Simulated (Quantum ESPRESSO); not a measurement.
# CaSe (Fm-3m): phonons against volume, part 4 of 8

Aim: how the vibrations of CaSe shift with volume, and the expansion that follows.

Experimental results on record:
- heat capacity C_P per formula unit 48.1 J/mol/K near room temperature (given in “High-Throughput Prediction of Finite-Temperature Properties using the Quasi-Harmonic Approximation”, 2016, arXiv:1603.06924)

Quantum ESPRESSO 7.5; DFT PBE, scalar-relativistic, plane waves, GBRV ultrasoft pseudopotentials.

So far. Step 3 (Relaxation): After the last step pw.x solved the final cell once more on a basis chosen for it, which moves the energy without moving the atoms. Step 4 (Self-consistent run): On a basis chosen for the relaxed cell the pressure is 0.001 GPa, small enough for phonons.

The database entry behind the starting cell differs from later determinations by our own check (0.1 to 0.3 % short, probably kX units), so it need not match the best structure at ambient conditions.

### 5. Zone-centre response

In a polar crystal the Born charges and ε∞ give the long-range dipole term that a finite supercell misses. They are those of this k-mesh and were not tested on a denser one; where the gap is small they converge slowly, and the LO modes with them.

Input file ph.in:

```
phonons
 &inputph
    prefix='x',
    outdir='./tmp',
    fildyn='x.dyn',
    tr2_ph=1.0d-18,
    epsil=.true.,
 /
0.000000000 0.000000000 0.000000000
```

Input file scf.in:

```
 &control
    calculation='scf',
    prefix='x',
    outdir='./tmp',
    pseudo_dir='./pseudo',
    tprnfor=.true.,
    tstress=.true.,
 /
 &system
    ibrav=0,
    nat=2,
    ntyp=2,
    ecutwfc=40.0,
    ecutrho=240.0,
    occupations='fixed',
    nbnd=10,
 /
 &electrons
    conv_thr=1.0d-12,
    mixing_beta=0.7,
    electron_maxstep=100,
 /
ATOMIC_SPECIES
 Ca     40.0780  Ca.upf
 Se     78.9710  Se.upf
CELL_PARAMETERS angstrom
     0.000000000    2.978605990    2.978605990
     2.978605990    0.000000000    2.978605990
     2.978605990    2.978605990    0.000000000
ATOMIC_POSITIONS crystal
 Ca     0.000000000   0.000000000   0.000000000
 Se     0.500000000   0.500000000   0.500000000
K_POINTS automatic
 8 8 8 0 0 0
```

Run with:

```bash
> OMP_NUM_THREADS=1 mpirun -n 4 ph.x -nk 4 -in ph.in > ph.out
```

The log of the run:

```text
[banner, memory and clock lines left out]
Program PHONON v.7.5

     ./tmp/x.save/

     IMPORTANT: XC functional enforced from input :
     Exchange-correlation= PBE
                           (   1   4   3   4   0   0   0)
     Any further DFT definition will be discarded
     Please, verify this is what you really want

     G-vector sticks info

     Reading collected, re-writing distributed wavefunctions in ./tmp/

     Number and degeneracy of irreps per q-point
       N         xq(1)         xq(2)         xq(3)   N irreps
       1   0.000000000   0.000000000   0.000000000       2
        3   3

     Calculation of q =    0.0000000   0.0000000   0.0000000

     phonons

     bravais-lattice index     =            0
     lattice parameter (alat)  =       7.9603  a.u.
     unit-cell volume          =     356.6693 (a.u.)^3
     number of atoms/cell      =            2
     number of atomic types    =            2
     kinetic-energy cut-off    =      40.0000  Ry
     charge density cut-off    =     240.0000  Ry
     convergence threshold     =      1.0E-18
     beta                      =       0.7000
     number of iterations used =            4
     Exchange-correlation= PBE
                           (   1   4   3   4   0   0   0)

     celldm(1)=    7.96025  celldm(2)=    0.00000  celldm(3)=    0.00000
     celldm(4)=    0.00000  celldm(5)=    0.00000  celldm(6)=    0.00000

     crystal axes: (cart. coord. in units of alat)
               a(1) = (  0.0000  0.7071  0.7071 )
               a(2) = (  0.7071  0.0000  0.7071 )
               a(3) = (  0.7071  0.7071  0.0000 )

     reciprocal axes: (cart. coord. in units 2 pi/alat)
               b(1) = ( -0.7071  0.7071  0.7071 )
               b(2) = (  0.7071 -0.7071  0.7071 )
               b(3) = (  0.7071  0.7071 -0.7071 )

     Atoms inside the unit cell:

     Cartesian axes

     site n.  atom      mass           positions (alat units)
        1  Ca     40.0780   tau(    1) = (    0.00000    0.00000    0.00000  )
        2  Se     78.9710   tau(    2) = (    0.70711    0.70711    0.70711  )

     Computing dynamical matrix for
                    q = (   0.0000000   0.0000000   0.0000000 )

     49 Sym.Ops. (with q -> -q+G )

     G cutoff =  385.2169  (  22227 G-vectors)     FFT grid: ( 40, 40, 40)
     G cutoff =  256.8113  (  12051 G-vectors)  smooth grid: ( 36, 36, 36)
     number of k points=    29
                       cart. coord. in units 2pi/alat
        k(    1) = (   0.0000000   0.0000000   0.0000000), wk =   0.0039062
        k(    2) = (   0.0883883   0.0883883  -0.0883883), wk =   0.0312500
        k(    3) = (   0.1767767   0.1767767  -0.1767767), wk =   0.0312500
        k(    4) = (   0.2651650   0.2651650  -0.2651650), wk =   0.0312500
        k(    5) = (  -0.3535534  -0.3535534   0.3535534), wk =   0.0156250
        k(    6) = (   0.1767767   0.0000000   0.0000000), wk =   0.0234375
        k(    7) = (   0.2651650   0.0883883  -0.0883883), wk =   0.0937500
        k(    8) = (   0.3535534   0.1767767  -0.1767767), wk =   0.0937500
        k(    9) = (  -0.2651650  -0.4419417   0.4419417), wk =   0.0937500
        k(   10) = (  -0.1767767  -0.3535534   0.3535534), wk =   0.0937500
        k(   11) = (  -0.0883883  -0.2651650   0.2651650), wk =   0.0937500
        k(   12) = (   0.0000000  -0.1767767   0.1767767), wk =   0.0468750
        k(   13) = (   0.3535534   0.0000000   0.0000000), wk =   0.0234375
        k(   14) = (   0.4419417   0.0883883  -0.0883883), wk =   0.0937500
        k(   15) = (  -0.1767767  -0.5303301   0.5303301), wk =   0.0937500
        k(   16) = (  -0.0883883  -0.4419417   0.4419417), wk =   0.0937500
[...]
k(   22) = (   0.3535534   0.1767767   0.0000000), wk =   0.0937500
        k(   23) = (  -0.2651650  -0.4419417   0.6187184), wk =   0.1875000
        k(   24) = (  -0.1767767  -0.3535534   0.5303301), wk =   0.0937500
        k(   25) = (  -0.1767767  -0.5303301   0.7071068), wk =   0.0937500
        k(   26) = (  -0.0883883  -0.4419417   0.6187184), wk =   0.1875000
        k(   27) = (   0.0000000  -0.3535534   0.5303301), wk =   0.0937500
        k(   28) = (  -0.7071068   0.1767767  -0.0000000), wk =   0.0468750
        k(   29) = (  -0.7071068   0.3535534   0.0000000), wk =   0.0234375

     PseudoPot. # 1 for Ca read from file:
     ./pseudo/Ca.upf
     Pseudo is Ultrasoft + core correction, Zval = 10.0
     Using radial grid of  845 points,  6 beta functions with:
                l(1) =   0
                l(2) =   0
                l(3) =   1
                l(4) =   1
                l(5) =   2
                l(6) =   2
     Q(r) pseudized with  8 coefficients,  rinner =    1.500   1.500   1.500
                                                       1.500   1.500

     PseudoPot. # 2 for Se read from file:
     ./pseudo/Se.upf
     Pseudo is Ultrasoft + core correction, Zval =  6.0
     Using radial grid of  877 points,  6 beta functions with:
                l(1) =   0
                l(2) =   0
                l(3) =   1
                l(4) =   1
                l(5) =   2
                l(6) =   2
     Q(r) pseudized with  8 coefficients,  rinner =    1.300   1.300   1.300
                                                       1.300   1.300

     Mode symmetry, O_h (m-3m)  point group:

     Electric field:
     Dielectric constant
     Born effective charges as d Force / d E

     Atomic displacements:
     There are    2 irreducible representations

     Representation     1      3 modes -  To be done

     Representation     2      3 modes -  To be done

     Alpha used in Ewald sum =   2.4000

     Electric Fields Calculation

      thresh= 1.000E-02 alpha_mix =  0.700 |ddv_scf|^2 =  2.593E-07

      thresh= 5.092E-05 alpha_mix =  0.700 |ddv_scf|^2 =  2.302E-08

      thresh= 1.517E-05 alpha_mix =  0.700 |ddv_scf|^2 =  1.163E-09

      thresh= 3.411E-06 alpha_mix =  0.700 |ddv_scf|^2 =  5.941E-11

      thresh= 7.708E-07 alpha_mix =  0.700 |ddv_scf|^2 =  5.060E-13

      thresh= 7.114E-08 alpha_mix =  0.700 |ddv_scf|^2 =  3.727E-15

      thresh= 6.105E-09 alpha_mix =  0.700 |ddv_scf|^2 =  2.284E-16

      thresh= 1.511E-09 alpha_mix =  0.700 |ddv_scf|^2 =  2.073E-18

      thresh= 1.440E-10 alpha_mix =  0.700 |ddv_scf|^2 =  1.205E-20

     End of electric fields calculation

          Dielectric constant in cartesian axis

          (       5.657058597      -0.000000000      -0.000000000 )
          (      -0.000000000       5.657058597      -0.000000000 )
          (      -0.000000000      -0.000000000       5.657058597 )

          Effective charges (d Force / dE) in cartesian axis without acoustic sum rule applied (asr)

           atom    1  Ca    Mean Z*:        2.37902
      Ex  (        2.37902       -0.00000       -0.00000 )
      Ey  (       -0.00000        2.37902       -0.00000 )
      Ez  (       -0.00000       -0.00000        2.37902 )
           atom    2  Se    Mean Z*:       -2.38445
      Ex  (       -2.38445       -0.00000       -0.00000 )
      Ey  (       -0.00000       -2.38445        0.00000 )
      Ez  (       -0.00000        0.00000       -2.38445 )

          Effective charges Sum: Mean:       -0.00543
             -0.00543       -0.00000       -0.00000
             -0.00000       -0.00543        0.00000
             -0.00000        0.00000       -0.00543

          Effective charges (d Force / dE) in cartesian axis with asr applied:
           atom    1  Ca    Mean Z*:        2.38173
      E*x (        2.38173       -0.00000       -0.00000 )
      E*y (        0.00000        2.38173       -0.00000 )
      E*z (       -0.00000       -0.00000        2.38173 )
           atom    2  Se    Mean Z*:       -2.38173
      E*x (       -2.38173        0.00000        0.00000 )
      E*y (       -0.00000       -2.38173        0.00000 )
      E*z (        0.00000        0.00000       -2.38173 )

     Representation #   1 modes #   1   2   3

     Self-consistent Calculation

      thresh= 1.000E-02 alpha_mix =  0.700 |ddv_scf|^2 =  1.002E-07

      thresh= 3.166E-05 alpha_mix =  0.700 |ddv_scf|^2 =  8.539E-09

      thresh= 9.241E-06 alpha_mix =  0.700 |ddv_scf|^2 =  5.646E-10

      thresh= 2.376E-06 alpha_mix =  0.700 |ddv_scf|^2 =  1.298E-11

      thresh= 3.602E-07 alpha_mix =  0.700 |ddv_scf|^2 =  4.310E-13

      thresh= 6.565E-08 alpha_mix =  0.700 |ddv_scf|^2 =  3.156E-15

      thresh= 5.618E-09 alpha_mix =  0.700 |ddv_scf|^2 =  1.719E-16

      thresh= 1.311E-09 alpha_mix =  0.700 |ddv_scf|^2 =  1.014E-18

      thresh= 1.007E-10 alpha_mix =  0.700 |ddv_scf|^2 =  7.841E-21

     End of self-consistent calculation

     Convergence has been achieved

     Representation #   2 modes #   4   5   6

     Self-consistent Calculation

      thresh= 1.000E-02 alpha_mix =  0.700 |ddv_scf|^2 =  1.102E-06

      thresh= 1.050E-04 alpha_mix =  0.700 |ddv_scf|^2 =  1.617E-07

      thresh= 4.022E-05 alpha_mix =  0.700 |ddv_scf|^2 =  7.457E-10

      thresh= 2.731E-06 alpha_mix =  0.700 |ddv_scf|^2 =  3.622E-11

      thresh= 6.018E-07 alpha_mix =  0.700 |ddv_scf|^2 =  8.740E-13

      thresh= 9.349E-08 alpha_mix =  0.700 |ddv_scf|^2 =  4.162E-15

      thresh= 6.451E-09 alpha_mix =  0.700 |ddv_scf|^2 =  3.411E-16

      thresh= 1.847E-09 alpha_mix =  0.700 |ddv_scf|^2 =  8.369E-19

     End of self-consistent calculation

     Convergence has been achieved

     Number of q in the star =    1
     List of q in the star:
          1   0.000000000   0.000000000   0.000000000

          Dielectric constant in cartesian axis

          (       5.657058597      -0.000000000      -0.000000000 )
          (      -0.000000000       5.657058597      -0.000000000 )
          (      -0.000000000      -0.000000000       5.657058597 )

          Effective charges (d Force / dE) in cartesian axis without acoustic sum rule applied (asr)

           atom    1  Ca    Mean Z*:        2.37902
      Ex  (        2.37902       -0.00000       -0.00000 )
      Ey  (       -0.00000        2.37902       -0.00000 )
      Ez  (       -0.00000       -0.00000        2.37902 )
           atom    2  Se    Mean Z*:       -2.38445
      Ex  (       -2.38445       -0.00000       -0.00000 )
      Ey  (       -0.00000       -2.38445        0.00000 )
      Ez  (       -0.00000        0.00000       -2.38445 )

          Effective charges Sum: Mean:       -0.00543
             -0.00543       -0.00000       -0.00000
             -0.00000       -0.00543        0.00000
             -0.00000        0.00000       -0.00543

          Effective charges (d Force / dE) in cartesian axis with asr applied:
           atom    1  Ca    Mean Z*:        2.38173
      E*x (        2.38173       -0.00000       -0.00000 )
      E*y (        0.00000        2.38173       -0.00000 )
      E*z (       -0.00000       -0.00000        2.38173 )
           atom    2  Se    Mean Z*:       -2.38173
      E*x (       -2.38173        0.00000        0.00000 )
      E*y (       -0.00000       -2.38173        0.00000 )
      E*z (        0.00000        0.00000       -2.38173 )

     Diagonalizing the dynamical matrix

     q = (    0.000000000   0.000000000   0.000000000 )

 **************************************************************************
     freq (    1) =      -0.100155 [THz] =      -3.340797 [cm-1]
     freq (    2) =      -0.100155 [THz] =      -3.340797 [cm-1]
     freq (    3) =      -0.100155 [THz] =      -3.340797 [cm-1]
     freq (    4) =       5.075836 [THz] =     169.311671 [cm-1]
     freq (    5) =       5.075836 [THz] =     169.311671 [cm-1]
     freq (    6) =       5.075836 [THz] =     169.311671 [cm-1]
 **************************************************************************

     Mode symmetry, O_h (m-3m)  point group:

     freq (   1-   3) =         -3.3  [cm-1]   --> T_1u G_15  G_4- I
     freq (   4-   6) =        169.3  [cm-1]   --> T_1u G_15  G_4- I
```

Elapsed: 80 s, on 4 MPI ranks of Arm Neoverse V2, shared host.

Numbers from this step:

```
Γ frequencies : -3.34, -3.34, -3.34, 169.3, 169.3, 169.3 cm⁻¹ (negative: imaginary)
Γ symmetry    : T_1u G_15 G_4- I, T_1u G_15 G_4- I, T_1u G_15 G_4- I, T_1u G_15 G_4- I, T_1u G_15 G_4- I, T_1u G_15 G_4- I
```

ε∞:

```
5.66 0.00 0.00
0.00 5.66 0.00
0.00 0.00 5.66
```

Born charge (rows field, columns displacement), before the sum rule (e), principal values of the symmetric part by kind of site:

| atom | atoms with these values | low | middle | high | mean |
| --- | --- | --- | --- | --- | --- |
| Ca1 | 1 | 2.38 | 2.38 | 2.38 | 2.38 |
| Se2 | 1 | -2.38 | -2.38 | -2.38 | -2.38 |

In full for Se2:

```
-2.38  0.00  0.00
 0.00 -2.38  0.00
 0.00  0.00 -2.38
```

The Born charges sum to zero within 0.0054 e; the rest is removed before use. Acoustic frequencies in this log differ from zero by the error of the sum rule, which ph.x does not impose.

(Part 4 of 8 ends here.)

[Logs are printed without paths, hosts, clocks, repeated set-up lines and the standing remarks that a program may print on its own settings, such as how far it seeks lower states.]

[Hosts, paths, dates, database ids (printed as entryN), source tags and the programs' standing remarks are cut or masked in the printed files.]

[A step with changed settings may run another functional than the one named; its input shows which.]

[Of the runs on displaced cells, only some may be shown.]
